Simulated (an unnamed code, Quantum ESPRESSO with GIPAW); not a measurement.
# Assigning the 17O lines of SrZrO3

The values are calculated: DFT, PBEsol, plane-wave PAW (pslibrary 1.0.0 recipes), scalar-relativistic, GIPAW shieldings (Quantum ESPRESSO with GIPAW, a patched development version); field gradients by the unnamed code. Shieldings are without the macroscopic shape term, which is common to all sites.

```cif
data_structure
_symmetry_space_group_name_H-M 'P 1'
_symmetry_Int_Tables_number 1
_cell_length_a 5.7830
_cell_length_b 5.7830
_cell_length_c 4.1852
_cell_angle_alpha 90.000
_cell_angle_beta 90.000
_cell_angle_gamma 90.000
_cell_volume 139.96
loop_
_atom_site_label
_atom_site_type_symbol
_atom_site_fract_x
_atom_site_fract_y
_atom_site_fract_z
_atom_site_occupancy
Zr1 Zr 0.00000 0.00000 0.50000 1
Zr2 Zr 0.50000 0.50000 0.50000 1
Sr3 Sr 0.50000 0.00000 0.00000 1
Sr4 Sr 0.00000 0.50000 0.00000 1
O5 O 0.69429 0.19429 0.50000 1
O6 O 0.30571 0.80571 0.50000 1
O7 O 0.19429 0.30571 0.50000 1
O8 O 0.80571 0.69429 0.50000 1
O9 O 0.00000 0.00000 0.00000 1
O10 O 0.50000 0.50000 0.00000 1
```

The cell is a computed entry of the Materials Project; it need not be the form that is stable at ambient conditions. The coordinates shown are those after relaxation (atoms relaxed).

The O sites:

| site | atom no. | atoms in cell | site symmetry | surroundings | bonds (Å) |
| --- | --- | --- | --- | --- | --- |
| O(1) | 5 | 4 | m2m | bound to Zr2Sr4 | 2.09 to 3.26 |
| O(2) | 9 | 2 | 4/m | bound to Zr2Sr4 | 2.09 to 2.89 |

The lines to be assigned:

```
line  σ_iso (ppm)  relative area  span (ppm)  skew  |C_Q| (MHz)   η_Q
   A       -139.0              1       299.1  1.00         1.23  0.00
   B       -154.5              2       316.1  0.81         0.68  0.91
```

Simulated spectrum: 17O fast MAS, 9.4 T (54.3 MHz), central transition to second order, lines broadened by 1.5 ppm; the axis counts ppm from the isotropic position of the most shielded site, as −Δσ; rigid lattice, with dipolar and J couplings and satellite transitions left out.

```
offset (ppm)  intensity
        22.4       0.00
        21.2       0.00
        20.1       0.01
        18.9       0.01
        17.9       0.01
        16.7       0.04
        15.6       0.35
        14.5       0.96
        14.2       1.00
        13.4       0.60
        12.2       0.11
        11.2       0.02
        10.0       0.01
         8.9       0.01
         7.7       0.00
         6.6       0.00
         5.5       0.00
         4.4       0.00
         3.3       0.00
         2.1       0.00
         1.0       0.01
        -0.1       0.04
        -1.2       0.23
        -1.6       0.26
        -2.4       0.23
        -3.5       0.21
        -4.6       0.21
        -5.7       0.07
        -6.9       0.03
        -7.9       0.01
        -9.1       0.00
       -10.2       0.00
       -11.3       0.00
       -12.4       0.00
       -13.6       0.00
       -14.6       0.00
```

Most prominent maxima (ppm: height): 14.2: 1.00, -1.6: 0.26.

Assign each line to a crystallographic site.

By the calculation: A is O(2) (bound to Zr2Sr4); B is O(1) (bound to Zr2Sr4). The areas settle A and B, whose multiplicities are unique. O(2) lies on an axis of order three or more, which demands η_Q = 0 and an axial or isotropic tensor.

Wall times in the study that this comes from, which may hold more runs than are used here (PBEsol, SrZrO3, 10 atoms, k-mesh 4×4×6), on shared hosts:

| program | run | cutoff | hardware | wall time |
| --- | --- | --- | --- | --- |
| unnamed code | SCF and fields at the nuclei | 420 eV | 4 threads of Intel Xeon Platinum 8488C (Sapphire Rapids) | 2.5 s |

Each time is that of one step. Some steps read the files of earlier runs, which need not all be listed here.

[Banner, clock, file and message-heading lines were taken out of the pw.x and gipaw.x logs.]

[Logs are printed without paths, hosts, clocks, repeated set-up lines and the standing remarks that a program may print on its own settings, such as how far it seeks lower states.]

[Hosts, paths, dates, database ids (printed as entryN), source tags and the programs' standing remarks are cut or masked in the printed files.]

[This study's Quantum ESPRESSO runs used a patched development version (8.0dev).]
